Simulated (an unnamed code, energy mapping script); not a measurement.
## Spin model of TiClO from collinear orders

How strongly do the moments of TiClO couple under PBE+U (-1.5 eV)? The plan is to run several orders and fit a Heisenberg model.

Calculated with the unnamed code; PBE with U = -1.5 eV on Ti d, ortho-atomic projectors; plane waves, U on orthogonalised atomic orbitals unless named otherwise, collinear spin, no spin–orbit coupling.

The database entry behind the starting cell differs from later determinations by our own check (old inner coordinates), so it need not match the best structure at ambient conditions.

## 1. Starting point

The structure is orthorhombic, space group Pmmn (No. 59). Conventional cell: a = 3.380 Å, b = 3.790 Å, c = 8.030 Å, α = 90.00°, β = 90.00°, γ = 90.00°. Nearest to Ti lie 4 O at 1.95 to 2.26 Å and 2 Cl at 2.32 Å. Cl has 2 Ti at 2.32 Å nearest. O has 4 Ti at 1.95 to 2.26 Å nearest. Farther neighbours and most contacts between anions are not listed.

A negative U is typed here on purpose; it favours fractional filling, the reverse of what U is for.

## 2. Order 1: parallel, cell A of 6 atoms

The parallel order is the zero of energy for this cell and mesh.

Contents of input.yaml:

```yaml
crystal:
  lattice:
    - [3.38, 0.0, 0.0]
    - [0.0, 3.79, 0.0]
    - [0.0, 0.0, 8.03]
  atoms:
    - { symbol: Ti, position: [0.0, 0.5, 0.122], spin: 1.0 }
    - { symbol: Ti, position: [0.5, 0.0, 0.878], spin: 1.0 }
    - { symbol: Cl, position: [0.5, 0.5, 0.32] }
    - { symbol: Cl, position: [0.0, 0.0, 0.68] }
    - { symbol: O, position: [0.5, 0.5, 0.935] }
    - { symbol: O, position: [0.0, 0.0, 0.065] }
magnetization:
  spin_polarized: true
kpoints:
  mp_grid: { grid: [8, 7, 4] }
hamiltonian:
  xc: pbe
  hubbard:
    sites: [{ species: Ti, l: d, u_eff: -1.5 }]
    projectors: ortho-atomic
scf:
  occupations: { method: fermi_dirac, width: 0.05 }
  max_iter: 60
output:
  eigenvalues: true
```

Launch:

```
dft run input.yaml --threads 4 --pin off --max-ram 14336MiB --backend cpu --events-out ev --progress --plain --runs-dir out
```

Numbers of over 12 decimals in the logs are rounded to 6 here.

The program printed:

```text
Engine: dft, aarch64-unknown-linux-gnu
Pseudopotentials: kind: paw
Pseudopotential: Ti, paw, valence charge 12, recommended cutoff 420 eV (normal), Ti.paw
Pseudopotential: Cl, paw, valence charge 7, recommended cutoff 420 eV (normal), Cl.paw
Pseudopotential: O, paw, valence charge 6, recommended cutoff 420 eV (normal), O.paw
Functional definition: PBE
  parameter kappa = 0.804
  parameter beta = 0.066725
  exchange = pbe_x(kappa = kappa, mu = beta*pi^2/3)
  correlation = pbe_c(beta = beta)
Crystal: 6 atoms, lattice volume = 102.866 Å³
Basis set: ecut = 420 eV, 2029 PW (Γ)
Bands: 32, of which v1, the nominal top of the filled ones, is band 25 counted from 1 (24 counted from 0)
Symmetry: 8 space group operations
Space group: Pmmn (ITA 59), of the structure as read, at distance tolerance 4.7e-5 Å
Magnetic group: BNS 59.405 (UNI 503), of the structure as read, at distance tolerance 4.7e-5 Å
k-points: 60 of 224
Non-local potential: Ti, projectors of the file, l = 0: 3, l = 1: 2, l = 2: 3, l = 3: 1
Non-local potential: Cl, projectors of the file, l = 0: 2, l = 1: 2, l = 2: 2
Non-local potential: O, projectors of the file, l = 0: 2, l = 1: 2, l = 2: 1
PAW form: soft (Blöchl's): semilocal exchange-correlation on the pseudo side does not see the compensation charge
PAW one-centre angular grid: Ti, 590 points (default); XC on 64 Gauss nodes
PAW one-centre angular grid: Cl, 110 points (default); XC on 64 Gauss nodes
PAW one-centre angular grid: O, 110 points (default); XC on 64 Gauss nodes
Initial density: superposition of atomic densities (chi_scale 0.1, normalization cell, long waves kept (reshape's long-wave potential 0.46 eV rms))
Starting moments: Σ|m| = 2 μB on 2 of 6 sites
Initial wavefunctions: pseudopotential atomic-orbital guess
Functional: x = pbe(κ = 0.804, μ = 0.219515), c = pbe(β = 0.066725)
SCF iter   1: F=—  HF=-8312.981478 eV  |F-HF|=—  |Δ(HF+E_count)|=         —  Δρ=9.43e-2 (↑9.07e-2 ↓9.43e-2)  dr2=1.12e2  dr2_m=6.41e-2  M=1.714 μB ∫|m|=2.020 μB  β_m=0.30  ethr=3.10e-3  ⟨swp⟩=6.7  Hψ=16930  notcnv=0
preconditioner: auto → Kerker (q_TF=auto, 2.419 Å⁻¹)  [metal: Δε(μ)=0.009 eV  Ē_g=7.663 eV  σ=0.050 eV  W_gap=0.05  n_scr=22 (ndim 8)  ℏωp=21.3 eV  f_vac=0.078  D(μ)=7.49/eV (n_scr^D=74)]
spin=Collinear: Kerker preconditioning applied to the charge; magnetization (m = ρ↑ − ρ↓) channel mixes plain (no charge-response kernel on spin).
SCF iter   2: F=—  HF=-8306.118695 eV  |F-HF|=—  |Δ(HF+E_count)|=    6.86e0  Δρ=3.38e-2 (↑3.38e-2 ↓2.53e-2)  dr2=7.74e0  dr2_m=3.18e-1  M=1.185 μB ∫|m|=1.222 μB  β_m=0.30  ethr=3.10e-3  ⟨swp⟩=3.1  Hψ=9439  notcnv=0
SCF iter   3: F=—  HF=-8305.542002 eV  |F-HF|=—  |Δ(HF+E_count)|=   5.77e-1  Δρ=2.09e-2 (↑2.09e-2 ↓1.91e-2)  dr2=5.06e0  dr2_m=1.65e-1  M=1.159 μB ∫|m|=1.193 μB  β_m=0.30  ethr=3.10e-3  ⟨swp⟩=2.2  Hψ=5771  notcnv=0
SCF iter   4: F=—  HF=-8304.876099 eV  |F-HF|=—  |Δ(HF+E_count)|=   6.66e-1  Δρ=1.63e-2 (↑1.22e-2 ↓1.63e-2)  dr2=1.95e0  dr2_m=9.83e-2  M=1.083 μB ∫|m|=1.114 μB  β_m=0.30  ethr=3.10e-3  ⟨swp⟩=2.1  Hψ=6419  notcnv=0
SCF iter   5: F=—  HF=-8304.437246 eV  |F-HF|=—  |Δ(HF+E_count)|=   4.39e-1  Δρ=1.27e-2 (↑1.27e-2 ↓1.10e-2)  dr2=3.97e-1  dr2_m=8.32e-2  M=0.956 μB ∫|m|=0.985 μB  β_m=0.30  ethr=3.10e-3  ⟨swp⟩=2.1  Hψ=6440  notcnv=0
SCF iter   6: F=—  HF=-8304.387151 eV  |F-HF|=—  |Δ(HF+E_count)|=   5.01e-2  Δρ=9.57e-3 (↑9.57e-3 ↓9.47e-3)  dr2=2.01e-1  dr2_m=5.25e-2  M=0.905 μB ∫|m|=0.932 μB  β_m=0.30  ethr=7.94e-4  ⟨swp⟩=1.7  Hψ=4346  notcnv=0
SCF iter   7: F=—  HF=-8304.400871 eV  |F-HF|=—  |Δ(HF+E_count)|=   1.37e-2  Δρ=6.59e-3 (↑6.59e-3 ↓6.53e-3)  dr2=4.33e-2  dr2_m=3.49e-2  M=0.854 μB ∫|m|=0.880 μB  β_m=0.30  ethr=4.03e-4  ⟨swp⟩=2.2  Hψ=6565  notcnv=0  defer=1
Mixer restart at iter 7: flushing history
spin-set hold released at iteration 7 (site moments contracting): the magnetisation degrees of freedom join the quasi-Newton model from the next iteration; the mixer history was flushed
SCF iter   8: F=—  HF=-8304.408105 eV  |F-HF|=—  |Δ(HF+E_count)|=   7.23e-3  Δρ=5.25e-3 (↑5.25e-3 ↓5.23e-3)  dr2=3.24e-2  dr2_m=2.25e-2  M=0.821 μB ∫|m|=0.846 μB  β_m=0.61  ethr=8.65e-5  ⟨swp⟩=1.9  Hψ=4969  notcnv=0
SCF iter   9: F=—  HF=-8304.428571 eV  |F-HF|=—  |Δ(HF+E_count)|=   2.05e-2  Δρ=1.87e-3 (↑1.80e-3 ↓1.87e-3)  dr2=8.60e-3  dr2_m=2.65e-3  M=0.651 μB ∫|m|=0.669 μB  β_m=0.70  ethr=6.48e-5  ⟨swp⟩=2.2  Hψ=6300  notcnv=0
[...]
SCF iter  16: F=—  HF=-8304.433788 eV  |F-HF|=—  |Δ(HF+E_count)|=   4.93e-5  Δρ=1.31e-4 (↑1.30e-4 ↓1.31e-4)  dr2=8.01e-6  dr2_m=1.54e-5  M=0.110 μB ∫|m|=0.112 μB  β_m=0.89  ethr=1.57e-7  ⟨swp⟩=2.0  Hψ=6854  notcnv=0
SCF iter  17: F=—  HF=-8304.433835 eV  |F-HF|=—  |Δ(HF+E_count)|=   4.78e-5  Δρ=7.09e-5 (↑6.97e-5 ↓7.09e-5)  dr2=3.07e-6  dr2_m=4.14e-6  M=0.057 μB ∫|m|=0.058 μB  β_m=0.95  ethr=1.60e-8  ⟨swp⟩=3.0  Hψ=8447  notcnv=0
SCF iter  18: F=—  HF=-8304.433854 eV  |F-HF|=—  |Δ(HF+E_count)|=   1.89e-5  Δρ=1.96e-5 (↑1.70e-5 ↓1.96e-5)  dr2=1.03e-6  dr2_m=5.87e-8  M=-0.001 μB ∫|m|=0.001 μB  β_m=0.97  ethr=6.14e-9  ⟨swp⟩=3.0  Hψ=8793  notcnv=0
SCF iter  19: F=—  HF=-8304.433854 eV  |F-HF|=—  |Δ(HF+E_count)|=   9.38e-8  Δρ=9.97e-6 (↑9.97e-6 ↓9.31e-6)  dr2=2.57e-7  dr2_m=1.37e-8  M=-0.003 μB ∫|m|=0.003 μB  β_m=0.94  ethr=2.06e-9  ⟨swp⟩=2.2  Hψ=6153  notcnv=0
SCF iter  20: F=—  HF=-8304.433855 eV  |F-HF|=—  |Δ(HF+E_count)|=   1.26e-7  Δρ=5.62e-6 (↑5.62e-6 ↓4.80e-6)  dr2=1.66e-7  dr2_m=9.17e-10  M=-0.001 μB ∫|m|=0.001 μB  β_m=0.91  ethr=2.00e-10  ⟨swp⟩=4.2  Hψ=12062  notcnv=0
iter 21 did not close the SCF: its close was put off for a magnetic moment that had not settled (scf_convergence_deferred on its scf_iter line)
SCF iter  21: F=-8304.433855 eV  HF=-8304.433855 eV  |F-HF|=1.42e-8  |Δ(HF+E_count)|=   2.48e-8  Δρ=2.73e-6 (↑2.73e-6 ↓1.79e-6)  dr2=4.40e-8  dr2_m=1.56e-9  M=0.001 μB ∫|m|=0.001 μB  β_m=0.91  ethr=2.00e-10  ⟨swp⟩=1.0  Hψ=9850  notcnv=0
iter 22 did not close the SCF: its close was put off for a magnetic moment that had not settled (scf_convergence_deferred on its scf_iter line)
SCF iter  22: F=-8304.433855 eV  HF=-8304.433855 eV  |F-HF|=2.57e-9  |Δ(HF+E_count)|=   1.21e-8  Δρ=1.16e-6 (↑1.14e-6 ↓1.16e-6)  dr2=4.80e-9  dr2_m=1.66e-10  M=0.000 μB ∫|m|=0.000 μB  β_m=0.79  ethr=8.80e-11  ⟨swp⟩=1.0  Hψ=9818  notcnv=0
SCF iter  23: F=-8304.433855 eV  HF=-8304.433855 eV  |F-HF|=7.28e-12  |Δ(HF+E_count)|=  4.31e-10  Δρ=3.28e-7 (↑2.59e-7 ↓3.28e-7)  dr2=3.57e-10  dr2_m=8.99e-12  M=-0.000 μB ∫|m|=0.000 μB  ethr=9.61e-12  ⟨swp⟩=1.0  Hψ=10905  notcnv=0
SCF 1 converged in 23 iterations: F = -8304.433855 eV  dr2 = 3.57e-10
  greatest PAW one-centre occupation: 0.999 electrons in one spin orbital (limit 2), on the Ti atom at site 1 (counted from 0), in its partial waves of l = 0
WARN: the starting moments were not kept: the SCF closed with an absolute magnetisation of 5.6e-5 μB, where they sum to 2 μB in size (2 sites). That is at most 0.1 of that sum. Measured as dr2_m measures the in/out step, that magnetisation stands 7.9e-10 eV from none, at or under the dr2_threshold of 1.0e-7 eV: it is no larger than a step whose dr2_m would equal this threshold. The system may hold no moment; this SCF [...]
SCF converged after 23 iterations
Magnetization: -0.0001 μB (25.0000 up, 25.0000 down)
Absolute magnetization: 0.0001 μB (∫|ρ↑−ρ↓|, with the PAW one-centre terms)
Spin contamination: 0.0000 ħ² per cell (⟨S²⟩ above its minimum at these occupations)
Per-site moments (μB) at R_I (Å): [(-1.7412952599984136e-5, 0.804166), (-1.7412952599890373e-5, 0.804166), (-4.132409716486986e-7, 0.957143), (-4.1324097156743424e-7, 0.957143), (-7.268604555271962e-7, 0.804166), (-7.268604553901746e-7, 0.804166)]
Free energy (F): -8304.433855 eV
Harris-Foulkes:  -8304.433855 eV  (|F-HF|=7.28e-12)
Internal energy: -8304.372801 eV  (E = F + TS)
E sigma→0 (E₀):  -8304.403328 eV
Entropy (-TS):   -0.061054 eV (-10.176 meV/atom)
Fermi energy:    8.157566 eV
--- Per-component energies (eV) ---
  E_band       = -520.927374
  E_kinetic    = 1219.513984
  E_local      = -5450.179094  (includes V_loc(G=0)·N_el)
  E_nonlocal   = 167.942760
  E_hartree    = 2313.159027
  E_xc         = -557.813521
  E_vxc        = -677.707653  (∫ρ·V_xc dr)
  E_hubbard    = -2.839018  (on-site DFT+U / exact-exchange correction)
  E_vhub       = -1.763111  (the Hubbard potential's part of the band-sum identity)
  E_paw        = -3729.055762  (= ΣΔE_a)
  E_vpaw       = -405.058491  (= ΣTr[D̂ρ^β])
  E_aug_tail   = 0.005382  (compensation charges beyond the density's cutoff)
  E_ewald      = -2265.106559
  E_smearing   = -0.061054  (= −TS)
  E_closure    = -0.000000  (closes the sum)
  Σ components = -8304.433855   (vs F -8304.433855, Δ=0.00e0)
--- Band table (eV; the first three rows and the last of 120) ---
  k-point 0 ↑: bands = [... 21 lower, 3.8632, 3.9748, 4.3726, 7.6511, 7.7453, 8.0869, 8.5904, 9.3234, ... 3 higher]
  k-point 1 ↑: bands = [... 21 lower, 3.7886, 3.8535, 4.3550, 7.6612, 7.7455, 8.0799, 8.5902, 9.2970, ... 3 higher]
  k-point 2 ↑: bands = [... 21 lower, 3.7205, 3.8401, 4.3365, 7.6745, 7.7457, 8.0698, 8.5899, 9.2748, ... 3 higher]
  k-point 59 ↓: bands = [... 21 lower, 2.8764, 3.6713, 3.6713, 8.3121, 8.3121, 8.9234, 8.9234, 9.2540, ... 3 higher]
Occupation matrices written to <dir>
```

Wall time 12 s (4 threads of Arm Neoverse V2, shared host); peak memory 0.66 GiB.

The run ends non-magnetic, not as typed: a moment turned or collapsed in the SCF or in the program's search for a lower state.

## 3. Order 2: parallel, cell B of 12 atoms

The parallel order again, as the reference for this cell.

input.yaml, the sections that differ from step 2:

```yaml
crystal:
  lattice:
    - [0.0, 3.79, 0.0]
    - [6.76, 0.0, 0.0]
    - [-3.38, 0.0, -8.03]
  atoms:
    - { symbol: Ti, position: [0.5, 0.939, 0.878], spin: 1.0 }
    - { symbol: Ti, position: [0.5, 0.439, 0.878], spin: 1.0 }
    - { symbol: Ti, position: [0.0, 0.811, 0.122], spin: 1.0 }
    - { symbol: Ti, position: [0.0, 0.311, 0.122], spin: 1.0 }
    - { symbol: Cl, position: [0.5, 0.09, 0.68] }
    - { symbol: Cl, position: [0.5, 0.59, 0.68] }
    - { symbol: Cl, position: [0.0, 0.66, 0.32] }
    - { symbol: Cl, position: [0.0, 0.16, 0.32] }
    - { symbol: O, position: [0.5, 0.7825, 0.065] }
    - { symbol: O, position: [0.5, 0.2825, 0.065] }
    - { symbol: O, position: [0.0, 0.9675, 0.935] }
    - { symbol: O, position: [0.0, 0.4675, 0.935] }
kpoints:
  mp_grid: { grid: [7, 4, 4] }
# magnetization, hamiltonian, scf, output: as in step 2
```

The program printed:

```text
[...]
Crystal: 12 atoms, lattice volume = 205.732 Å³
Basis set: ecut = 420 eV, 4021 PW (Γ)
Bands: 64, of which v1, the nominal top of the filled ones, is band 50 counted from 1 (49 counted from 0)
Symmetry: 16 space group operations
[...]
k-points: 28 of 112
[...]
Starting moments: Σ|m| = 4 μB on 4 of 12 sites
[...]
SCF iter   1: F=—  HF=-16625.940316 eV  |F-HF|=—  |Δ(HF+E_count)|=         —  Δρ=9.42e-2 (↑9.06e-2 ↓9.42e-2)  dr2=2.24e2  dr2_m=1.28e-1  M=3.429 μB ∫|m|=4.038 μB  β_m=0.30  ethr=3.10e-3  ⟨swp⟩=6.1  Hψ=13800  notcnv=0
[...]
SCF iter  22: F=-16608.867643 eV  HF=-16608.867643 eV  |F-HF|=2.21e-8  |Δ(HF+E_count)|=   2.64e-8  Δρ=1.35e-6 (↑1.35e-6 ↓1.27e-6)  dr2=2.84e-8  dr2_m=9.16e-11  M=-0.000 μB ∫|m|=0.000 μB  ethr=1.00e-10  ⟨swp⟩=3.3  Hψ=7267  notcnv=0
SCF 1 converged in 22 iterations: F = -16608.867643 eV  dr2 = 2.84e-8
[...]
SCF converged after 22 iterations
Magnetization: -0.0003 μB (49.9998 up, 50.0002 down)
Absolute magnetization: 0.0004 μB (∫|ρ↑−ρ↓|, with the PAW one-centre terms)
[...]
Per-site moments (μB) at R_I (Å): [(-5.338220488958688e-5, 0.804166), (-5.338220488958689e-5, 0.804166), (-5.338220488960927e-5, 0.804166), (-5.338220488960927e-5, 0.804166), (-8.882387948967366e-7, 0.957143), (-8.882387948967369e-7, 0.957143), (-8.882387949516842e-7, 0.957143), (-8.882387949516838e-7, 0.957143), (-1.9375653392788784e-6, 0.804166), (-1.937565339278882e-6, 0.804166), (-1.937565339228109e-6, 0.804166), (-1.9375653392281102e-6, 0.804166)]
Free energy (F): -16608.867643 eV
[...]
Internal energy: -16608.745543 eV  (E = F + TS)
E sigma→0 (E₀):  -16608.806593 eV
Entropy (-TS):   -0.122100 eV (-10.175 meV/atom)
Fermi energy:    8.157625 eV
[...]
--- Band table (eV; the first three rows and the last of 56) ---
  k-point 0 ↑: bands = [... 46 lower, 3.9748, 4.3726, 7.6511, 7.7454, 8.0870, 8.2191, 8.2191, 8.5905, ... 10 higher]
  k-point 1 ↑: bands = [... 46 lower, 3.9011, 4.3550, 7.6613, 7.7456, 8.0800, 8.2135, 8.2135, 8.5902, ... 10 higher]
  k-point 2 ↑: bands = [... 46 lower, 3.9004, 4.3366, 7.6745, 7.7458, 8.0699, 8.2081, 8.2081, 8.5900, ... 10 higher]
  k-point 27 ↓: bands = [... 46 lower, 3.6849, 3.7925, 8.2008, 8.2115, 8.3055, 8.3195, 8.8255, 8.8369, ... 10 higher]
Occupation matrices written to <dir>
```

Elapsed: 26 s, on 4 threads; peak memory 1.1 GiB.

The run ends non-magnetic, not as typed: a moment turned or collapsed in the SCF or in the program's search for a lower state.

## 4. Order 3: parallel, cell C of 12 atoms

The parallel order again, as the reference for this cell.

This run holds the same structure in another cell (a 3.790 → 3.380 Å, b 6.760 → 7.580 Å, c 8.712 → 8.879 Å, α 112.8 → 115.3°).

input.yaml, the sections that differ from step 3:

```yaml
crystal:
  lattice:
    - [-3.38, 0.0, 0.0]
    - [0.0, -7.58, 0.0]
    - [0.0, 3.79, 8.03]
  atoms:
    - { symbol: Ti, position: [0.0, 0.311, 0.122], spin: 1.0 }
    - { symbol: Ti, position: [0.0, 0.811, 0.122], spin: 1.0 }
    - { symbol: Ti, position: [0.5, 0.939, 0.878], spin: 1.0 }
    - { symbol: Ti, position: [0.5, 0.439, 0.878], spin: 1.0 }
    - { symbol: Cl, position: [0.5, 0.41, 0.32] }
    - { symbol: Cl, position: [0.5, 0.91, 0.32] }
    - { symbol: Cl, position: [0.0, 0.84, 0.68] }
    - { symbol: Cl, position: [0.0, 0.34, 0.68] }
    - { symbol: O, position: [0.5, 0.7175, 0.935] }
    - { symbol: O, position: [0.5, 0.2175, 0.935] }
    - { symbol: O, position: [0.0, 0.5325, 0.065] }
    - { symbol: O, position: [0.0, 0.0325, 0.065] }
kpoints:
  mp_grid: { grid: [8, 4, 4] }
# magnetization, hamiltonian, scf, output: as in step 3
```

The program printed:

```text
[...]
Crystal: 12 atoms, lattice volume = 205.732 Å³
Basis set: ecut = 420 eV, 4017 PW (Γ)
Bands: 64, of which v1, the nominal top of the filled ones, is band 50 counted from 1 (49 counted from 0)
[... 1 set-up line as in the run before ...]
[...]
k-points: 35 of 128
[...]
Starting moments: Σ|m| = 4 μB on 4 of 12 sites
[...]
k-point 0 ↑: bands = [... 46 lower, 4.1375, 4.3719, 7.6498, 7.7197, 7.7197, 7.7469, 8.0852, 8.5921, ... 10 higher]
  k-point 1 ↑: bands = [... 46 lower, 3.9632, 4.3543, 7.6599, 7.7184, 7.7184, 7.7471, 8.0782, 8.5918, ... 10 higher]
  k-point 2 ↑: bands = [... 46 lower, 3.8400, 4.3359, 7.6731, 7.7169, 7.7169, 7.7473, 8.0682, 8.5915, ... 10 higher]
  k-point 34 ↓: bands = [... 46 lower, 4.0122, 4.0122, 8.2038, 8.2038, 8.2106, 8.2106, 8.7278, 8.7278, ... 10 higher]
Occupation matrices written to <dir>
[key lines of the parts left out:]
SCF converged after 23 iterations
Magnetization: 0.0000 μB (50.0000 up, 50.0000 down)
Free energy (F): -16608.878944 eV
Fermi energy:    8.155631 eV
```

Run time: 36 s. Hardware: 4 threads; peak memory 1.3 GiB.

The run ends non-magnetic, not as typed: a moment turned or collapsed in the SCF or in the program's search for a lower state.

## 5. Mapping onto a Heisenberg model

Each energy difference is a sum of couplings weighted by the pairs that the order reverses. A few near shells are fitted to the differences by least squares. Energies are those extrapolated to zero occupation width, not the free energies F.

Energies from the parallel order of the same cell:

```
                                         order  atoms  energy (meV a magnetic atom)  moments (μB)  moments kept as typed
parallel in cell A (typed; ended non-magnetic)      6                             -          0.00                     no
parallel in cell B (typed; ended non-magnetic)     12                             -          0.00                     no
parallel in cell C (typed; ended non-magnetic)     12                             -          0.00                     no
```

No pair of orders in one cell converged with its signs kept, so no coupling can be fitted.

## 6. Summary of results

```yaml
couplings: not obtained
```

What this shows: Only parallel starts were run, since none kept its moments as typed; they end non-magnetic. The fault in the inputs: a negative U.

[Logs and program files are shortened in this print: banners, set-up blocks, solver, clock and traceback lines can be left out without a mark of their own.]

[Logs are printed without paths, hosts, clocks, repeated set-up lines and the standing remarks that a program may print on its own settings, such as how far it seeks lower states.]

[Hosts, paths, dates, database ids (printed as entryN), source tags and the programs' standing remarks are cut or masked in the printed files.]

[Where a cell is said to come from a database of computed structures, the database is the Materials Project.]
